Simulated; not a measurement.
# Lattice dynamics of CdS (Greenockite, P6_3mc)

Wanted: phonon frequencies of CdS (Greenockite, P6_3mc) and what follows from them.

Calculated with an electronic-structure code; DFT PBE, scalar-relativistic, plane waves, PAW; PAW set soft_1.

The database entry behind the starting cell differs from later determinations by our own check (about 0.35 % long), so it need not match the best structure at ambient conditions.

**1. The structure**

The structure is hexagonal, space group P6_3mc (No. 186). Conventional cell: a = 4.150 Å, b = 4.150 Å, c = 6.737 Å, α = 90.00°, β = 90.00°, γ = 120.00°. Nearest to Cd lie 4 S at 2.53 to 2.54 Å. Nearest to S lie 4 Cd at 2.53 to 2.54 Å. Farther neighbours and most contacts between anions are not listed.

**2. Bringing the structure to rest**

The cell and atoms are relaxed, since residual forces and stress would shift the frequencies.

Input file input.yaml:

```yaml
crystal:
  lattice:
    - [4.15, 0.0, 0.0]
    - [-2.075, 3.5940054257, 0.0]
    - [0.0, 0.0, 6.737]
  atoms:
    - { symbol: Cd, position: [0.3333333333, 0.6666666667, 0.0] }
    - { symbol: Cd, position: [0.6666666667, 0.3333333333, 0.5] }
    - { symbol: S, position: [0.3333333333, 0.6666666667, 0.375] }
    - { symbol: S, position: [0.6666666667, 0.3333333333, 0.875] }
kpoints:
  mp_grid: { grid: [9, 9, 4] }
hamiltonian:
  xc: pbe
  pseudopotentials: { kind: paw, paw: { folder: soft_1 } }
scf:
  occupations: { method: gaussian, width: 0.02 }
output:
  forces: true
  stress: true
  eigenvalues: true
relax:
  adjacent_minimum: "off"
  f_tol: 0.005
  max_steps: 80
  cell: { stress_tol: 0.05 }
```

Launch:

```
$ dft run input.yaml --threads 4 --pin off --max-ram 8192MiB --backend cpu --events-out ev --progress --plain --runs-dir out
```

Numbers of over 12 decimals in the logs are rounded to 6 here.

Output:

```text
Engine: dft, x86_64-unknown-linux-gnu
Pseudopotentials: kind: paw
Pseudopotential: Cd, paw, valence charge 20, recommended cutoff 420 eV (normal), soft_1/Cd.paw
Pseudopotential: S, paw, valence charge 6, recommended cutoff 420 eV (normal), soft_1/S.paw
Functional definition: PBE
  parameter kappa = 0.804
  parameter beta = 0.066725
  exchange = pbe_x(kappa = kappa, mu = beta*pi^2/3)
  correlation = pbe_c(beta = beta)
Crystal: 4 atoms, lattice volume = 100.483 Å³
Basis set: ecut = 420 eV, 1973 PW (Γ), exchange–correlation on 60×60×96 points (8 copies of the dense FFT grid, shifted against one another)
Bands: 32, of which v1, the nominal top of the filled ones, is band 26 counted from 1 (25 counted from 0)
Symmetry: 12 space group operations
Space group: P63mc (ITA 186), of the structure as read, at distance tolerance 4.6e-5 Å
k-points: 36 of 324 (time reversal used)
Non-local potential: Cd, projectors of the file, l = 0: 3, l = 1: 2, l = 2: 2, l = 3: 1
Non-local potential: S, projectors of the file, l = 0: 2, l = 1: 2, l = 2: 1
PAW form: soft (Blöchl's): semilocal exchange-correlation on the pseudo side does not see the compensation charge
PAW one-centre angular grid: Cd, 590 points (default); XC on 64 Gauss nodes
PAW one-centre angular grid: S, 110 points (default); XC on 64 Gauss nodes
Initial density: superposition of atomic densities (chi_scale 0.1, normalization cell, long waves kept (reshape's long-wave potential 0.00 eV rms))
Initial wavefunctions: pseudopotential atomic-orbital guess
Functional: x = pbe(κ = 0.804, μ = 0.219515), c = pbe(β = 0.066725)
SCF iter   1: F=—  HF=-18315.931350 eV  |F-HF|=—  |Δ(HF+E_count)|=         —  Δρ=2.85e-2  dr2=7.11e-1  ethr=3.10e-3  ⟨swp⟩=7.4  Hψ=5184  notcnv=0
preconditioner: auto → Resta (q_TF=auto, 2.445 Å⁻¹)  ε∞=4.5  [insulator: Δε(μ)=1.407 eV  Ē_g=11.850 eV  σ=0.020 eV  W_gap=1.00  n_scr=22 (ndim 8)  ℏωp=22.2 eV  f_vac=0.075  D(μ)=0.00/eV (n_scr^D=0)  ε∞_Penn≈4.5]
SCF iter   2: F=—  HF=-18315.784521 eV  |F-HF|=—  |Δ(HF+E_count)|=   1.47e-1  Δρ=1.37e-2  dr2=1.64e-1  ethr=1.37e-3  ⟨swp⟩=2.9  Hψ=2188  notcnv=0  defer=62
SCF iter   3: F=—  HF=-18315.776039 eV  |F-HF|=—  |Δ(HF+E_count)|=   8.48e-3  Δρ=4.63e-3  dr2=2.03e-2  ethr=3.15e-4  ⟨swp⟩=2.0  Hψ=1428  notcnv=0  defer=62
SCF iter   4: F=—  HF=-18315.778951 eV  |F-HF|=—  |Δ(HF+E_count)|=   2.91e-3  Δρ=1.02e-3  dr2=1.45e-3  ethr=3.90e-5  ⟨swp⟩=2.1  Hψ=1773  notcnv=0  defer=62
SCF iter   5: F=—  HF=-18315.780527 eV  |F-HF|=—  |Δ(HF+E_count)|=   1.58e-3  Δρ=4.17e-4  dr2=2.30e-4  ethr=2.79e-6  ⟨swp⟩=2.6  Hψ=1858  notcnv=0  defer=62
SCF iter   6: F=—  HF=-18315.781051 eV  |F-HF|=—  |Δ(HF+E_count)|=   5.24e-4  Δρ=7.63e-5  dr2=6.18e-6  ethr=4.41e-7  ⟨swp⟩=2.0  Hψ=1877  notcnv=0  defer=62
SCF iter   7: F=—  HF=-18315.781141 eV  |F-HF|=—  |Δ(HF+E_count)|=   8.98e-5  Δρ=1.46e-5  dr2=2.95e-7  ethr=1.19e-8  ⟨swp⟩=2.0  Hψ=1794  notcnv=0  defer=62
SCF iter   8: F=-18315.781142 eV  HF=-18315.781142 eV  |F-HF|=4.46e-8  |Δ(HF+E_count)|=   9.75e-7  Δρ=3.97e-6  dr2=2.14e-8  ethr=1.92e-10  ⟨swp⟩=11.2  Hψ=5852  notcnv=0
SCF 1 converged in 8 iterations: F = -18315.781142 eV  dr2 = 2.14e-8
  greatest PAW one-centre occupation: 1.000 electrons in one spin orbital (limit 2), on the Cd atom at site 1 (counted from 0), in its partial waves of l = 0
relax step   1: F+E_penalty+E_count = -18315.78114200 eV  Δ(F+E_penalty+E_count) = +0.000e0 eV  max|allowed force component| = 6.822e-2 eV/Å  Δτ_max = 0.0000 Å  P = +2.089 GPa  Ω = 100.483 Å³  (8 SCF iters, dr2 threshold 1.00e-7 eV, accepted)
Crystal: 4 atoms, lattice volume = 104.205 Å³
Basis set: ecut = 420 eV, 1985 PW (Γ), exchange–correlation on 60×60×96 points (8 copies of the dense FFT grid, shifted against one another)
Initial density: handed on by an earlier stage of this run
Initial wavefunctions: those handed on with the density
iter 1 solved again at ethr=2.79e-6 eV; its pass at ethr=3.10e-3 eV (dr2=1.45e-3 eV) is discarded
SCF iter   1: F=—  HF=-18315.804781 eV  |F-HF|=—  |Δ(HF+E_count)|=         —  Δρ=1.05e-3  dr2=1.53e-3  ethr=2.79e-6  ⟨swp⟩=2.4  Hψ=6752  notcnv=0
preconditioner: auto → Resta (q_TF=auto, 2.430 Å⁻¹)  ε∞=4.6  [insulator: Δε(μ)=1.101 eV  Ē_g=11.476 eV  σ=0.020 eV  W_gap=1.00  n_scr=22 (ndim 8)  ℏωp=21.8 eV  f_vac=0.146  D(μ)=0.00/eV (n_scr^D=0)  ε∞_Penn≈4.6]
SCF iter   2: F=—  HF=-18315.804484 eV  |F-HF|=—  |Δ(HF+E_count)|=   2.97e-4  Δρ=5.24e-4  dr2=4.31e-4  ethr=2.79e-6  ⟨swp⟩=2.0  Hψ=1277  notcnv=0
SCF iter   3: F=—  HF=-18315.804483 eV  |F-HF|=—  |Δ(HF+E_count)|=   1.40e-6  Δρ=1.50e-4  dr2=3.91e-5  ethr=8.28e-7  ⟨swp⟩=2.0  Hψ=1606  notcnv=0
SCF iter   4: F=—  HF=-18315.804563 eV  |F-HF|=—  |Δ(HF+E_count)|=   8.06e-5  Δρ=5.83e-5  dr2=4.72e-6  ethr=7.52e-8  ⟨swp⟩=2.6  Hψ=1929  notcnv=0
SCF iter   5: F=—  HF=-18315.804569 eV  |F-HF|=—  |Δ(HF+E_count)|=   5.51e-6  Δρ=2.41e-5  dr2=5.52e-7  ethr=9.08e-9  ⟨swp⟩=2.2  Hψ=1836  notcnv=0
SCF iter   6: F=-18315.804570 eV  HF=-18315.804570 eV  |F-HF|=1.28e-7  |Δ(HF+E_count)|=   1.18e-6  Δρ=5.74e-6  dr2=4.12e-8  ethr=7.69e-10  ⟨swp⟩=7.1  Hψ=5166  notcnv=0
SCF 2 converged in 6 iterations: F = -18315.804570 eV  dr2 = 4.12e-8
relax step   2: F+E_penalty+E_count = -18315.80457031 eV  Δ(F+E_penalty+E_count) = -2.343e-2 eV  max|allowed force component| = 2.758e-2 eV/Å  Δτ_max = 0.0015 Å  P = -0.015 GPa  Ω = 104.205 Å³  energy of the carried Pulay correction = -6.322e-4 eV  (6 SCF iters, dr2 threshold 4.00e-7 eV, accepted)
Crystal: 4 atoms, lattice volume = 104.187 Å³
iter 1 solved again at ethr=2.27e-8 eV; its pass at ethr=3.10e-3 eV (dr2=1.18e-5 eV) is discarded
SCF iter   1: F=—  HF=-18315.804674 eV  |F-HF|=—  |Δ(HF+E_count)|=         —  Δρ=1.59e-4  dr2=1.32e-5  ethr=2.27e-8  ⟨swp⟩=2.9  Hψ=5779  notcnv=0
preconditioner: auto → Resta (q_TF=auto, 2.430 Å⁻¹)  ε∞=4.6  [insulator: Δε(μ)=1.108 eV  Ē_g=11.474 eV  σ=0.020 eV  W_gap=1.00  n_scr=22 (ndim 8)  ℏωp=21.8 eV  f_vac=0.140  D(μ)=0.00/eV (n_scr^D=0)  ε∞_Penn≈4.6]
SCF iter   2: F=—  HF=-18315.804721 eV  |F-HF|=—  |Δ(HF+E_count)|=   4.72e-5  Δρ=8.38e-5  dr2=3.64e-6  ethr=2.27e-8  ⟨swp⟩=2.2  Hψ=1671  notcnv=0
SCF iter   3: F=—  HF=-18315.804721 eV  |F-HF|=—  |Δ(HF+E_count)|=   2.53e-8  Δρ=1.12e-5  dr2=1.81e-7  ethr=6.99e-9  ⟨swp⟩=2.5  Hψ=1761  notcnv=0
SCF iter   4: F=-18315.804721 eV  HF=-18315.804721 eV  |F-HF|=9.21e-9  |Δ(HF+E_count)|=   8.03e-8  Δρ=3.31e-6  dr2=1.27e-8  ethr=9.14e-11  ⟨swp⟩=5.2  Hψ=4143  notcnv=0
SCF 3 converged in 4 iterations: F = -18315.804721 eV  dr2 = 1.27e-8
relax step   3: F+E_penalty+E_count = -18315.80472141 eV  Δ(F+E_penalty+E_count) = -1.511e-4 eV  max|allowed force component| = 1.304e-2 eV/Å  Δτ_max = 0.0020 Å  P = -0.005 GPa  Ω = 104.187 Å³  energy of the carried Pulay correction = -6.292e-4 eV  (4 SCF iters, dr2 threshold 4.75e-8 eV, accepted)
[...]
relax step   4: F+E_penalty+E_count = -18315.80476699 eV  Δ(F+E_penalty+E_count) = -4.558e-5 eV  max|allowed force component| = 2.238e-4 eV/Å  Δτ_max = 0.0019 Å  P = +0.000 GPa  Ω = 104.177 Å³  energy of the carried Pulay correction = -6.275e-4 eV  (5 SCF iters, dr2 threshold 1.06e-8 eV, accepted)
Initial wavefunctions: pseudopotential atomic-orbital guess (no wavefunctions were taken with the density)
iter 1 solved again at ethr=5.30e-7 eV; its pass at ethr=3.10e-3 eV (dr2=2.76e-4 eV) is discarded
SCF iter   1: F=—  HF=-18315.804795 eV  |F-HF|=—  |Δ(HF+E_count)|=         —  Δρ=1.25e-4  dr2=8.22e-7  ethr=5.30e-7  ⟨swp⟩=4.2  Hψ=8633  notcnv=0
preconditioner: auto → Resta (q_TF=auto, 2.430 Å⁻¹)  ε∞=4.6  [insulator: Δε(μ)=1.111 eV  Ē_g=11.474 eV  σ=0.020 eV  W_gap=1.00  n_scr=22 (ndim 8)  ℏωp=21.8 eV  f_vac=0.140  D(μ)=0.00/eV (n_scr^D=0)  ε∞_Penn≈4.6]
SCF iter   2: F=—  HF=-18315.805244 eV  |F-HF|=—  |Δ(HF+E_count)|=   4.50e-4  Δρ=6.21e-5  dr2=2.26e-7  ethr=1.58e-9  ⟨swp⟩=2.4  Hψ=2073  notcnv=0
SCF iter   3: F=—  HF=-18315.805374 eV  |F-HF|=—  |Δ(HF+E_count)|=   1.30e-4  Δρ=1.37e-5  dr2=1.27e-8  ethr=4.34e-10  ⟨swp⟩=2.3  Hψ=1751  notcnv=0
SCF iter   4: F=—  HF=-18315.805380 eV  |F-HF|=—  |Δ(HF+E_count)|=   6.00e-6  Δρ=6.66e-7  dr2=1.58e-10  ethr=2.45e-11  ⟨swp⟩=2.0  Hψ=1773  notcnv=0
SCF iter   5: F=-18315.805380 eV  HF=-18315.805380 eV  |F-HF|=4.37e-11  |Δ(HF+E_count)|=   5.27e-9  Δρ=1.10e-7  dr2=1.40e-11  ethr=1.00e-12  ⟨swp⟩=5.6  Hψ=4502  notcnv=0
SCF 5 converged in 5 iterations: F = -18315.805380 eV  dr2 = 1.40e-11
relax step   5: F+E_penalty+E_count = -18315.80538045 eV  Δ(F+E_penalty+E_count) = -6.135e-4 eV  max|allowed force component| = 2.160e-4 eV/Å  Δτ_max = 0.0000 Å  P = -0.002 GPa  Ω = 104.177 Å³  stress off target by 1.92e-3 GPa  SCF on the basis re-selected at this cell (its energy is not comparable with the rows above)  (5 SCF iters)
basis re-selected at this cell: Δ(F+E_penalty+E_count) = -6.135e-4 eV, ΔP = -0.002 GPa vs the last step (what re-selecting the basis moved, of the pressure what is left beyond the Pulay correction that the steps carried, after the strain that the cell walked since its last selection, with what the two solves' SCF thresholds leave and, on support functions, any second-order correction that the steps lacked; it is no m [...]
SCF converged after 5 iterations
Free energy (F): -18315.805380 eV
Harris-Foulkes:  -18315.805380 eV  (|F-HF|=4.37e-11)
Internal energy: -18315.805380 eV  (E = F + TS)
E sigma→0 (E₀):  -18315.805380 eV
Fermi energy:    6.795490 eV
--- Per-component energies (eV) ---
  E_band       = -1041.762941
  E_kinetic    = 1090.446671
  E_local      = -8231.882247  (includes V_loc(G=0)·N_el)
  E_nonlocal   = 309.251057
  E_hartree    = 3740.248209
  E_xc         = -490.402945
  E_vxc        = -556.757526  (∫ρ·V_xc dr)
  E_paw        = -9415.407007  (= ΣΔE_a)
  E_vpaw       = -1133.318280  (= ΣTr[D̂ρ^β])
  E_aug_tail   = 0.000705  (compensation charges beyond the density's cutoff)
  E_ewald      = -5318.059825
  E_smearing   = -0.000000  (= −TS)
  E_closure    = -0.000000  (closes the sum)
  Σ components = -18315.805380   (vs F -18315.805380, Δ=0.00e0)
--- Forces (eV/Å), atoms counted from 1 ---
  atom   1  Cd    -0.00000000    -0.00000000    -0.00021582
  atom   2  Cd     0.00000000     0.00000000    -0.00021582
  atom   3  S      0.00000000     0.00000000     0.00021623
  atom   4  S     -0.00000000    -0.00000000     0.00021623
  max |Σ_I F_I| component: 8.28e-7 eV/Å
--- Stress (GPa, compression-positive) ---
       -0.001918      -0.000000      -0.000000
       -0.000000      -0.001918       0.000000
       -0.000000       0.000000      -0.001249
  P = ⅓ Tr σ = -0.0017 GPa (-0.017 kbar)
--- Band table (eV; the first three rows and the last of 36) ---
  k-point 0: bands = [... 22 lower, 5.5475, 6.2017, 6.2400, 6.2400, 7.3507, 8.9747, 12.7105, 12.7105, ... 2 higher]
  k-point 1: bands = [... 22 lower, 5.6434, 5.6434, 6.1327, 6.1327, 8.2274, 9.0412, 12.5208, 12.7794, ... 2 higher]
  k-point 2: bands = [... 22 lower, 5.8823, 5.8823, 5.8823, 5.8823, 8.9937, 8.9937, 12.3541, 12.3541, ... 2 higher]
  k-point 35: bands = [... 22 lower, 4.0024, 4.0024, 5.2145, 5.2145, 10.5425, 10.5425, 12.3419, 12.3419, ... 2 higher]
--- Relaxed structure (4 steps of the walk, 4 accepted, 1 SCFs on fresh bases) ---
  F+E_penalty+E_count = -18315.80538045 eV   max|allowed force component| = 2.160e-4 eV/Å   (the final SCF, on the basis selected at the relaxed cell)
  cell:  # Å, volume = 104.1769 Å³
    - [4.196924, 0.0, 1.5303709619514024e-17]
    - [-2.098462, 3.634642, -7.651854809757004e-18]
    - [2.4843636555841865e-17, 0, 6.829338]
  atoms:
    - { symbol: Cd, position: [0.333333, 0.666667, -0.000794095] }
    - { symbol: Cd, position: [0.666667, 0.333333, 0.499206] }
    - { symbol: S, position: [0.333333, 0.666667, 0.375794] }
    - { symbol: S, position: [0.666667, 0.333333, 0.875794] }
```

Wall time 33 s (4 threads of Intel Xeon at 2.50GHz (Skylake/Cascade Lake), shared host); peak memory 0.47 GiB.

Relaxation path:

| step | energy less that of the first step (eV) | largest force component (eV/Å) | pressure (GPa) | volume (Å³) |
| --- | --- | --- | --- | --- |
| 1 | 0.0000 | 0.0682 | 2.09 | 100.48 |
| 2 | -0.0234 | 0.0276 | -0.02 | 104.20 |
| 3 | -0.0236 | 0.0130 | -0.01 | 104.19 |
| 4 | -0.0236 | 0.0002 | 0.00 | 104.18 |
| 5* | -0.0242 | 0.0002 | 0.00 | 104.18 |

Relaxation steps marked * repeat the geometry before them on a plane-wave basis chosen anew for their cell, so energy and pressure can jump there.

Forces are held to the 12 operations that the run works with; a distortion that breaks them can't arise in this run.

| conventional cell, symmetrised | before | after | change |
| --- | --- | --- | --- |
| a (Å) | 4.150 | 4.197 | +1.1 % |
| b (Å) | 4.150 | 4.197 | +1.1 % |
| c (Å) | 6.737 | 6.829 | +1.4 % |
| volume (Å³/atom) | 25.12 | 26.04 | +3.7 % |

The relaxed structure:

```cif
data_structure
_symmetry_space_group_name_H-M 'P 1'
_symmetry_Int_Tables_number 1
_cell_length_a 4.1969
_cell_length_b 4.1969
_cell_length_c 6.8293
_cell_angle_alpha 90.000
_cell_angle_beta 90.000
_cell_angle_gamma 120.000
_cell_volume 104.18
loop_
_atom_site_label
_atom_site_type_symbol
_atom_site_fract_x
_atom_site_fract_y
_atom_site_fract_z
_atom_site_occupancy
Cd1 Cd 0.33333 0.66667 0.99921 1
Cd2 Cd 0.66667 0.33333 0.49921 1
S3 S 0.33333 0.66667 0.37579 1
S4 S 0.66667 0.33333 0.87579 1
```

This step gave:

```
pressure           : -0.001695 GPa
gap on the k-mesh  : 1.111 eV
volume per atom    : 26.04 Å³
direct gap on mesh : 1.111 eV
```

In this step the volume went from 25.12 to 26.04 Å³/atom.

**3. Tight relaxation**

Phonons need a cell at rest on their own settings, so the relaxation is repeated with tight tolerances on forces and stress, using the mesh and the filling of the phonon run that follows.

input.yaml, the sections that differ from step 2:

```yaml
crystal:
  lattice:
    - [4.1969235528, 0.0, 0.0]
    - [-2.0984617764, 3.6346424145, 0.0]
    - [0.0, 0.0, 6.8293378715]
  atoms:
    - { symbol: Cd, position: [0.3333333333, 0.6666666667, -0.0007940949] }
    - { symbol: Cd, position: [0.6666666667, 0.3333333333, 0.4992059051] }
    - { symbol: S, position: [0.3333333333, 0.6666666667, 0.3757940949] }
    - { symbol: S, position: [0.6666666667, 0.3333333333, 0.8757940949] }
scf:
  occupations: { method: fixed }
relax:
  adjacent_minimum: "off"
  f_tol: 0.001
  max_steps: 60
  cell: { stress_tol: 0.01 }
# kpoints, hamiltonian, output: as in step 2
```

Output:

```text
[...]
Crystal: 4 atoms, lattice volume = 104.177 Å³
Basis set: ecut = 420 eV, 1985 PW (Γ), exchange–correlation on 60×60×96 points (8 copies of the dense FFT grid, shifted against one another)
Bands: 32, of which v1, the nominal top of the filled ones, is band 26 counted from 1 (25 counted from 0)
Symmetry: 12 space group operations
[...]
k-points: 36 of 324 (time reversal used)
[...]
--- Relaxed structure (1 steps of the walk, 1 accepted, 1 SCFs on fresh bases) ---
[...]
cell:  # Å, volume = 104.1769 Å³
    - [4.196924, 0.0, 0.0]
    - [-2.098462, 3.634642, 0.0]
    - [0.0, 0.0, 6.8293378715]
  atoms:
    - { symbol: Cd, position: [0.333333, 0.666667, -0.0007940949] }
    - { symbol: Cd, position: [0.666667, 0.333333, 0.499206] }
    - { symbol: S, position: [0.333333, 0.666667, 0.3757940949] }
    - { symbol: S, position: [0.666667, 0.333333, 0.875794] }
[key lines of the parts left out:]
SCF converged after 7 iterations
Free energy (F): -18315.805380 eV
Fermi energy:    6.240019 eV
P = ⅓ Tr σ = -0.0017 GPa (-0.017 kbar)
```

The job ended after 15 s (4 threads; peak memory 0.46 GiB; 47 s of CPU time).

Little changed from the start: no atom moved by 0.005 Å and no cell edge by 0.1 %.

Numbers from this step:

```
pressure : -0.001692 GPa
```

The largest force component left is 0.22 meV/Å and the pressure is -0.002 GPa, within the tolerances set. The cell now holds 26.04 Å³/atom.

[end of part 1 of 2]

[Logs are printed without paths, hosts, clocks, repeated set-up lines and the standing remarks that a program may print on its own settings, such as how far it seeks lower states.]

[Hosts, paths, dates, database ids (printed as entryN), source tags and the programs' standing remarks are cut or masked in the printed files.]
